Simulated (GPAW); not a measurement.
# Core-hole calculation of the Zr L₃ edge in Zr on a Y site in YAlSi, part 2 of 3

What would an atomic-resolution core-loss or X-ray measurement see at and around this defect? System: Zr on a Y site in YAlSi.

GPAW 26.7.0; X-ray absorption from dipole matrix elements to empty bands, plane-wave PAW PBE.

So far. Step 3 (Ground state of the crystal): The mesh shows no gap, so the system is treated as a metal and the core electron is put at the Fermi level (neutral cell).

## Step 5: Spectrum with XCH, Zr atom 1

The holes are 7.0 Å apart. In GPAW the data set carries the hole's charge, so charge=0 means a charged cell and charge=-1 a neutral one. The excited electron is kept in the cell, where it fills the lowest empty states and screens the hole. After the field has converged, empty bands are computed with the density fixed and the dipole matrix elements are summed.

The absorber has 2 Si at 2.87 Å, 2 Si at 2.94 Å, 1 Si at 2.95 Å and 4 Al at 3.12 Å (9-fold; the defect atom itself).

The input, xas.py:

```python
import numpy as np
from ase import Atoms
from ase.parallel import parprint, paropen
from gpaw import GPAW, PW, FermiDirac, Mixer, MixerDif, setup_paths
from gpaw.test import gen
setup_paths.insert(0, '.')
gen('Zr', name='fch2p', xcname='PBE', corehole=(2, 1, 1), write_xml=True)
from gpaw.mpi import world
world.barrier()

atoms = Atoms('ZrY5Si6Al6',
    cell=[[-3.99476, 0, -5.7085],
     [-5.99214, -5.14915, 0],
     [-5.99214, 5.14915, 0]],
    scaled_positions=[[0.7507463, 0.7262991, 0.1068773],
     [0.7522612, 0.0557504, 0.4459348],
     [0.749212, 0.386963, 0.7775882],
     [0.2488193, 0.2783835, 0.888876],
     [0.2507531, 0.6112058, 0.2223538],
     [0.2525803, 0.9440906, 0.5546126],
     [0.7508894, 0.0125806, 0.8201661],
     [0.7532801, 0.3578411, 0.1480969],
     [0.7481949, 0.6848644, 0.4754073],
     [0.2607081, 0.9778807, 0.1814712],
     [0.2507729, 0.3166434, 0.5162642],
     [0.240756, 0.6511849, 0.8553044],
     [0.9996482, 0.9988102, 0.002018],
     [0.0011693, 0.332252, 0.3340184],
     [0.9975648, 0.6659989, 0.669105],
     [0.5038279, 0.1646338, 0.1667055],
     [0.5001407, 0.4992913, 0.5012219],
     [0.5019461, 0.8309353, 0.8342688]],
    magmoms=[0.5, 0.0, 0.0, 0.0, 0.0, 0.0, 0.0, 0.0, 0.0, 0.0, 0.0, 0.0, 0.0, 0.0, 0.0, 0.0, 0.0, 0.0],
    pbc=True)
atoms.calc = calc = GPAW(legacy_gpaw=True, mode=PW(400, force_complex_dtype=True), xc='PBE', setups={0: 'fch2p'},
    kpts={'size': (3, 2, 2), 'gamma': True}, occupations=FermiDirac(0.1),
    charge=-1, mixer=MixerDif(0.05, 8, 50), maxiter=150,
    convergence={'density': 0.0001, 'eigenstates': 1e-6}, txt='scf.txt')
energy = atoms.get_potential_energy() + calc.get_reference_energy()
ef = calc.get_fermi_level()
out = dict(energy=energy, fermi=ef, forces=atoms.get_forces().tolist(), magmoms=atoms.get_magnetic_moments().tolist())
parprint(f'all-electron energy {energy:.4f} eV, Fermi level {ef:.4f} eV')
ev = np.array([[calc.get_eigenvalues(k, s) for k in range(len(calc.get_ibz_k_points()))] for s in range(calc.get_number_of_spins())])
out['homo'], out['lumo'], out['counts'] = ev[ev < ef].max(), ev[ev > ef].min(), sorted(set((ev < ef).sum((0, 2)).tolist()))
out['filled'] = (ev[:, 0] < ef).sum(1).tolist()

from ase.units import Ha
from gpaw.xas import dipole_matrix_elements
nb = int(calc.get_number_of_electrons() / 2) + 195
top, nb = nb, nb + 8 + nb // 12
nscf = calc.fixed_density(kpts={'size': (4, 3, 3), 'gamma': True}, nbands=nb,
    convergence={'bands': top, 'eigenstates': 5e-3}, maxiter=60, txt='nscf.txt')
cell = atoms.cell.array
ops = [cell.T @ U.T @ np.linalg.inv(cell.T) for U in nscf.wfs.kd.symmetry.op_scc]
E = np.arange(-6, 28, 0.1)
fwhm = np.interp(E, [4, 25], [1.57, 3.5])
Y, X, zero, highest = 0, 0, 1e9, 1e9
for spin in range(nscf.get_number_of_spins()):
    wfs = nscf.wfs
    mine = wfs.bd.get_slice()  # this rank's bands
    A = dipole_matrix_elements(wfs.setups[0])
    eps = np.zeros((wfs.kd.nibzkpts, nb))
    d = np.zeros((3, A.shape[1], wfs.kd.nibzkpts, nb), complex)
    for kpt in wfs.kpt_u:
        if kpt.s == spin and 0 in kpt.P_ani:
            eps[kpt.k, mine] = kpt.eps_n * Ha
            d[:, :, kpt.k, mine] = (kpt.weight * wfs.nspins / 2) ** 0.5 * np.inner(A, kpt.P_ani[0])
    world.sum(eps)
    world.sum(d)
    T = np.einsum('amkn,bmkn->abkn', d, d.conj()).real
    T = sum(np.einsum('ai,ijkn,bj->abkn', R, T, R) for R in ops) / len(ops)
    empty = eps > ef
    zero, highest = min(zero, eps[empty].min()), min(highest, eps[:, top - 1].min())
    lines = [(eps, T, empty)] if spin == 0 else lines + [(eps, T, empty)]
for eps, T, empty in lines:
    f = np.einsum('aakn->akn', T).reshape(3, -1)
    x = eps.ravel() - zero
    w = np.interp(x, E, fwhm) / 2.35482
    g = np.exp(-0.5 * ((E[:, None] - x) / w) ** 2) / (w * (2 * np.pi) ** 0.5)
    Y = Y + (f * empty.ravel()) @ g.T
    X = X + (f * ~empty.ravel()) @ g.T
out.update(E=E.round(2).tolist(), xas=Y.tolist(), xes=X.tolist(), zero=zero, valid=highest - zero, nk=len(eps), nb=nb)
for i in range(0, len(E), 10):
    parprint(f'{E[i]:7.2f}', *(f'{v:10.3e}' for v in Y[:, i]))
import json
with paropen('out.json', 'w') as f:
    json.dump(out, f)
```

On the command line:

```console
$ OMP_NUM_THREADS=1 mpirun -n 4 gpaw python xas.py
```

Numbers of over 12 decimals in the logs are rounded to 6 here.

Output:

```text
Input parameters:
  charge: -1
  convergence: {density: 0.0001,
                eigenstates: 1e-06}
  kpts: {gamma: True,
         size: (3, 2, 2)}
  maxiter: 150
  mixer: {backend: pulay,
          beta: 0.05,
          method: difference,
          nmaxold: 8,
          weight: 50}
  mode: {ecut: 400.0,
         force_complex_dtype: True,
         name: pw}
  occupations: {fixmagmom: False,
                name: fermi-dirac,
                width: 0.1}
  setups: {0: fch2p}
  xc: PBE

Initialize ...

[... PAW data sets ...]

Reference energy: -643036.942046  # eV

Spin-polarized calculation.
Initial magnetic moment: 0.500000

[... convergence settings ...]
Symmetries present (total): 1
  [... symmetry matrices ...]

12 k-points: 3 x 2 x 2 Monkhorst-Pack grid + [0.000000,1/4,1/4]
8 k-points in the irreducible part of the Brillouin zone
       k-points in crystal coordinates                weights
   0:     0.00000000    0.00000000    0.00000000          1/12
   1:     0.00000000    0.00000000    0.50000000          1/12
   2:     0.00000000    0.50000000    0.00000000          1/12
   3:     0.00000000    0.50000000    0.50000000          1/12
   4:     0.33333333    0.00000000    0.00000000          2/12
   5:     0.33333333    0.00000000    0.50000000          2/12
   6:     0.33333333    0.50000000    0.00000000          2/12
   7:     0.33333333    0.50000000    0.50000000          2/12

Wave functions: Plane wave expansion
  Cutoff energy: 400.000 eV
  Number of coefficients (min, max): 6391, 6408
  Pulay-stress correction: 0.000000 eV/Ang^3 (de/decut=0.000000)
  Using FFTW library
  Wavefunction extrapolation:
    Improved wavefunction reuse through dual PAW basis

Occupation numbers: Fermi-Dirac:
  width: 0.1000  # eV

Eigensolver
   Davidson(niter=2)

Densities:
  Coarse grid: 35*40*40 grid
  Fine grid: 70*80*80 grid
  Total Charge: 0.000000

Density mixing:
  Method: difference
  Backend: pulay
  Linear mixing parameter: 0.05
  old densities: 8
  Width of damping distribution: 1.1
  Damping of long wavelength oscillations: 50

[... Hamiltonian set-up ...]
Number of atoms: 18
Number of atomic orbitals: 126
Number of bands in calculation: 71
Number of valence electrons: 110
Bands to converge: occupied

... initialized

Initializing position-dependent things.

Density initialized from atomic densities
Creating initial wave functions:
  71 bands from LCAO basis set

                      Y      Al
                Si       Si

              Y       SY
          Al    YSi Al    Y  Al

              Si        Si
          Al      Zr

            Al

Atomic positions and initial magnetic moments

Positions:
   0 Zr    -7.991561   -3.189496   -4.285635    ( 0.0000,  0.0000,  0.5000)
   1 Y     -6.011271    2.009118   -4.294283    ( 0.0000,  0.0000,  0.0000)
   2 Y     -9.971076    2.011388   -4.276877    ( 0.0000,  0.0000,  0.0000)
   3 Y     -7.988356    3.143517   -1.420385    ( 0.0000,  0.0000,  0.0000)
   4 Y     -5.996504   -2.002257   -1.431424    ( 0.0000,  0.0000,  0.0000)
   5 Y     -9.989437   -2.005481   -1.441855    ( 0.0000,  0.0000,  0.0000)
   6 Si    -7.989558    4.158379   -4.286452    ( 0.0000,  0.0000,  0.0000)
[...]
15 Al    -3.998103    0.010667   -2.876102    ( 0.0000,  0.0000,  0.0000)
  16 Al    -7.993157    0.009941   -2.855053    ( 0.0000,  0.0000,  0.0000)
  17 Al   -11.983290    0.017165   -2.865359    ( 0.0000,  0.0000,  0.0000)

Unit cell:
           periodic     x           y           z      points  spacing
  1. axis:    yes   -3.994760    0.000000   -5.708500    35     0.1631
  2. axis:    yes   -5.992140   -5.149150    0.000000    40     0.1777
  3. axis:    yes   -5.992140    5.149150    0.000000    40     0.1777

  Lengths:   6.967430   7.900600   7.900600
  Angles:   81.346081  64.224221  64.224221

Effective grid spacing dv^(1/3) = 0.1846

[...]
2 Y  ( 0.000000,  0.000000,  0.000882)
   3 Y  ( 0.000000,  0.000000, -0.002589)
   4 Y  ( 0.000000,  0.000000, -0.001202)
   5 Y  ( 0.000000,  0.000000, -0.002593)
   6 Si ( 0.000000,  0.000000,  0.001658)
   7 Si ( 0.000000,  0.000000,  0.002579)
   8 Si ( 0.000000,  0.000000,  0.002573)
   9 Si ( 0.000000,  0.000000,  0.002427)
  10 Si ( 0.000000,  0.000000,  0.000812)
  11 Si ( 0.000000,  0.000000,  0.002428)
  12 Al ( 0.000000,  0.000000,  0.001538)
  13 Al ( 0.000000,  0.000000,  0.000965)
  14 Al ( 0.000000,  0.000000,  0.001539)
  15 Al ( 0.000000,  0.000000,  0.001541)
  16 Al ( 0.000000,  0.000000,  0.000947)
  17 Al ( 0.000000,  0.000000,  0.001536)

Energy contributions relative to reference atoms: (reference = -643036.942046)

Kinetic:        +65.699908
Potential:      -50.027794
External:        +0.000000
XC:            -125.152136
Entropy (-ST):   -0.191155
Local:           -0.940013
SIC:             +0.000000
--------------------------
Free energy:   -110.611189
Extrapolated:  -110.515612

Spin contamination: 0.076382 electrons
Showing only first 2 kpts
                      Up                     Down
 Kpt  Band  Eigenvalues  Occupancy  Eigenvalues  Occupancy
  0    53      7.29729    0.99538      7.27936    0.99613
  0    54      7.30808    0.99485      7.29953    0.99527
  0    55      7.40662    0.98633      7.40025    0.98717
  0    56      8.04297    0.11061      7.88932    0.36633

  1    53      7.74185    0.71641      7.72831    0.74311
  1    54      7.90893    0.32211      7.76784    0.66079
  1    55      8.23654    0.01763      8.10646    0.06184
  1    56      8.49941    0.00129      8.43449    0.00247

Fermi level: 7.83452

No gap
No difference between direct/indirect transitions

Forces in eV/Ang:
  0 Zr    0.00419   -0.22516   -0.00092
  1 Y    -0.02436    0.15672   -0.00880
  2 Y     0.03399    0.14826    0.01178
  3 Y    -0.06826   -0.08046    0.10158
  4 Y     0.01636   -0.14434    0.00199
  5 Y     0.06697   -0.08468   -0.10809
  6 Si   -0.01048    0.09449    0.00600
[...]
15 Al    0.12003    0.05588    0.02634
 16 Al    0.01087    0.05677    0.05038
 17 Al   -0.11155    0.05614    0.08940
Scalar-relativistic atomic PBE calculation for Zr (Zirconium, Z=40)
Core hole in 2p state (2p occupation: 5.0)
750 radial gridpoints.
|------------------------------------------------|
|------------------------------------------------|
[... the atom generator's iteration count ...]

Energy contributions:
-------------------------
Kinetic:    +3613.302408
XC:          -109.827760
Potential:  -7018.231933
-------------------------
Total:      -3514.757286

state      eigenvalue         ekin         rmax
-----------------------------------------------
1s^2.0 :  -660.291809   831.940979        0.024
2s^2.0 :   -94.128116   169.777823        0.136
2p^5.0 :   -84.736872   163.903555        0.109
3s^2.0 :   -16.209396    44.781389        0.402
3p^6.0 :   -13.040828    41.600446        0.394
3d^10.0:    -7.804118    37.133232        0.335
4s^2.0 :    -2.561852     9.890057        1.043
4p^6.0 :    -1.711222     8.064984        1.126
4d^2.0 :    -0.520393     4.289153        1.409
5s^2.0 :    -0.422467     1.550465        2.810
5p^0.0 :    -0.268081     1.039057        3.382
-----------------------------------------------
(units: Bohr and Hartree)

Generating PAW setup
Kinetic energy of the core from tauc = 3596.650025
Cutoffs:
rc(s)=2.500
rc(p)=2.520
rc(d)=2.350
rc(vbar)=2.400
rc(comp)=2.370
rc(nct)=2.520

Kinetic energy of the core states: 3533.453156
Charge: 1.0
Core electrons: 27.0
Valence electrons: 12.0
Pseudo-core charge: 0.000500
Shape function alpha=1.780
Pseudo-electron charge 6.333095
state    eigenvalue         norm
--------------------------------
4s(2) :    -2.561852     0.462666
5s(2) :    -0.422467     0.974861
4p(6) :    -1.711222     0.348965
5p(0) :    -0.268081     0.964401
4d(2) :    -0.520393     0.681877
*d    :     0.479607
--------------------------------

Diagonalizing with gridspacing h=0.050

state   all-electron     PAW
-------------------------------
4s:      -2.561852    -2.562342
4p:      -1.711222    -1.711912
4d:      -0.520393    -0.521026
*f:                   -0.034604
-------------------------------
all-electron energy -643147.4577 eV, Fermi level 7.8345 eV
  -6.00  1.024e-23  1.344e-23  1.398e-23
  -5.00  3.005e-18  4.087e-18  4.110e-18
  -4.00  9.719e-14  1.365e-13  1.326e-13
  -3.00  3.550e-10  5.094e-10  4.784e-10
  -2.00  1.530e-07  2.187e-07  1.996e-07
  -1.00  8.457e-06  1.144e-05  1.027e-05
  -0.00  6.993e-05  8.267e-05  7.610e-05
[...]
25.00  1.915e-05  1.923e-05  1.935e-05
  26.00  2.039e-05  2.094e-05  2.082e-05
  27.00  2.232e-05  2.337e-05  2.268e-05
[key lines of the parts left out:]
Converged after 20 iterations.
Dipole moment: (-0.958661, -1.806429, 0.004212) |e|*Ang
```

It took 9.3 min on 4 MPI ranks of Arm Neoverse V1, shared host; peak memory 1.1 GiB.

The Zr L₃ spectrum, Zr atom 1, excited-electron core hole (neutral cell) (energy from the lowest empty level; intensity scaled to a mean of 1 over the first 20 eV):

```
E (eV)  isotropic  ε ∥ x  ε ∥ y  ε ∥ z
  -2.0       0.01   0.00   0.01   0.01
  -1.4       0.07   0.06   0.08   0.07
  -0.8       0.48   0.41   0.54   0.49
  -0.2       1.60   1.44   1.76   1.60
   0.4       2.91   2.77   3.04   2.92
   1.0       3.28   3.28   3.16   3.41
   1.6       2.93   3.03   2.63   3.13
   2.2       2.59   2.76   2.43   2.60
   2.8       2.30   2.41   2.37   2.13
   3.4       1.95   1.89   2.10   1.85
   4.0       1.57   1.40   1.70   1.61
   4.6       1.25   1.14   1.32   1.27
   5.2       1.01   1.02   1.05   0.97
   5.8       0.86   0.89   0.87   0.80
   6.4       0.76   0.77   0.75   0.75
   7.0       0.70   0.69   0.68   0.74
   7.6       0.65   0.62   0.63   0.69
   8.2       0.59   0.55   0.59   0.63
   8.8       0.55   0.50   0.57   0.58
   9.4       0.52   0.49   0.54   0.53
  10.0       0.50   0.49   0.51   0.49
  10.6       0.50   0.53   0.50   0.48
  11.2       0.54   0.58   0.53   0.50
  11.8       0.56   0.62   0.55   0.52
  12.4       0.56   0.61   0.54   0.53
  13.0       0.54   0.58   0.52   0.53
  13.6       0.52   0.54   0.49   0.53
  14.2       0.51   0.52   0.49   0.53
  14.8       0.52   0.52   0.50   0.53
  15.4       0.52   0.52   0.51   0.53
  16.0       0.52   0.52   0.51   0.53
  16.6       0.51   0.51   0.50   0.52
  17.2       0.49   0.48   0.48   0.51
  17.8       0.47   0.45   0.47   0.49
  18.4       0.46   0.44   0.47   0.48
  19.0       0.45   0.43   0.46   0.46
  19.6       0.45   0.43   0.46   0.45
  20.2       0.44   0.44   0.46   0.43
  20.8       0.45   0.45   0.46   0.43
  21.4       0.45   0.46   0.47   0.44
  22.0       0.47   0.48   0.48   0.45
  22.6       0.48   0.50   0.49   0.47
  23.2       0.50   0.51   0.50   0.48
  23.8       0.50   0.51   0.50   0.50
  24.4       0.51   0.51   0.51   0.51
  25.0       0.53   0.52   0.53   0.53
  25.6       0.55   0.54   0.55   0.55
  26.2       0.58   0.57   0.58   0.58
```

Main maxima below 26 eV (height): 1.0 eV (3.28) and 12.2 eV (0.57). At an L edge the dipole rule selects empty d (and weakly s) states on the absorber, and the strong line at the onset measures the empty part of its d band.

The energy difference (zero at 2239 eV) isn't read as a photon energy: for so heavy an absorber the terms left out (core spin–orbit splitting, the hole's spin, the functional's error) amount to tens of eV or more.

## Step 6: Cell without a hole, the energy reference

The absorbing element, whose data set is made anew, changes for the next run, so it gets a reference energy of its own.

The input, scf.py:

```python
import numpy as np
from ase import Atoms
from ase.parallel import parprint, paropen
from gpaw import GPAW, PW, FermiDirac, Mixer, MixerDif, setup_paths
from gpaw.test import gen
setup_paths.insert(0, '.')
gen('Si', name='nch1s', xcname='PBE', corehole=(1, 0, 0), write_xml=True)
from gpaw.mpi import world
world.barrier()

atoms = Atoms('ZrY5Si6Al6',
    cell=[[-3.99476, 0, -5.7085],
     [-5.99214, -5.14915, 0],
     [-5.99214, 5.14915, 0]],
    scaled_positions=[[0.7507463, 0.7262991, 0.1068773],
     [0.7522612, 0.0557504, 0.4459348],
     [0.749212, 0.386963, 0.7775882],
     [0.2488193, 0.2783835, 0.888876],
     [0.2507531, 0.6112058, 0.2223538],
     [0.2525803, 0.9440906, 0.5546126],
     [0.7508894, 0.0125806, 0.8201661],
     [0.7532801, 0.3578411, 0.1480969],
     [0.7481949, 0.6848644, 0.4754073],
     [0.2607081, 0.9778807, 0.1814712],
     [0.2507729, 0.3166434, 0.5162642],
     [0.240756, 0.6511849, 0.8553044],
     [0.9996482, 0.9988102, 0.002018],
     [0.0011693, 0.332252, 0.3340184],
     [0.9975648, 0.6659989, 0.669105],
     [0.5038279, 0.1646338, 0.1667055],
     [0.5001407, 0.4992913, 0.5012219],
     [0.5019461, 0.8309353, 0.8342688]],
    magmoms=[0.5, 0.0, 0.0, 0.0, 0.0, 0.0, 0.0, 0.0, 0.0, 0.0, 0.0, 0.0, 0.0, 0.0, 0.0, 0.0, 0.0, 0.0],
    pbc=True)
atoms.calc = calc = GPAW(legacy_gpaw=True, mode=PW(400, force_complex_dtype=True), xc='PBE', setups={8: 'nch1s'},
    kpts={'size': (3, 2, 2), 'gamma': True}, occupations=FermiDirac(0.1),
    charge=0, mixer=MixerDif(0.05, 8, 50), maxiter=150,
    convergence={'density': 0.0001, 'eigenstates': 1e-6}, txt='scf.txt')
energy = atoms.get_potential_energy() + calc.get_reference_energy()
ef = calc.get_fermi_level()
out = dict(energy=energy, fermi=ef, forces=atoms.get_forces().tolist(), magmoms=atoms.get_magnetic_moments().tolist())
parprint(f'all-electron energy {energy:.4f} eV, Fermi level {ef:.4f} eV')
ev = np.array([[calc.get_eigenvalues(k, s) for k in range(len(calc.get_ibz_k_points()))] for s in range(calc.get_number_of_spins())])
out['homo'], out['lumo'], out['counts'] = ev[ev < ef].max(), ev[ev > ef].min(), sorted(set((ev < ef).sum((0, 2)).tolist()))
out['filled'] = (ev[:, 0] < ef).sum(1).tolist()
import json
with paropen('out.json', 'w') as f:
    json.dump(out, f)
```

On the command line:

```console
$ OMP_NUM_THREADS=1 mpirun -n 4 gpaw python scf.py
```

Output:

```text
Input parameters:
  convergence: {density: 0.0001,
                eigenstates: 1e-06}
  kpts: {gamma: True,
         size: (3, 2, 2)}
  maxiter: 150
  mixer: {backend: pulay,
          beta: 0.05,
          method: difference,
          nmaxold: 8,
          weight: 50}
  mode: {ecut: 400.0,
         force_complex_dtype: True,
         name: pw}
  occupations: {fixmagmom: False,
                name: fermi-dirac,
[...]
3s(2) :    -0.397334     1.109262
*s    :     0.602666
3p(2) :    -0.149969     1.005769
*p    :     0.850031
*d    :     0.000000
--------------------------------

Diagonalizing with gridspacing h=0.050

state   all-electron     PAW
-------------------------------
3s:      -0.397334    -0.397486
3p:      -0.149969    -0.150100
*d:                    0.031888
*f:                    0.068154
-------------------------------
all-electron energy -645386.4399 eV, Fermi level 7.7997 eV
[key lines of the parts left out:]
Converged after 17 iterations.
Dipole moment: (-1.095505, -2.004074, -0.224667) |e|*Ang
Free energy:    -97.410398
Fermi level: 7.79972
```

Elapsed: 85 s, on 4 MPI ranks; peak memory 0.62 GiB.

Reference energy: -645386.440 eV with the cores included.

(Continued in part 3 of 3.)

[Banner, clock and machine lines of the logs are left out without a mark of their own.]

[Logs are printed without paths, hosts, clocks, repeated set-up lines and the standing remarks that a program may print on its own settings, such as how far it seeks lower states.]

[Hosts, paths, dates, database ids (printed as entryN), source tags and the programs' standing remarks are cut or masked in the printed files.]

[Lists of maxima count a maximum above −3 eV only where it reaches 4 % of the highest in the window and stands out from its surroundings by 2 % of it (1.5 % where it reaches 55 %); shoulders and weaker maxima are passed over, and of the rest the first, up to two pre-edge ones and the few strongest are named.]
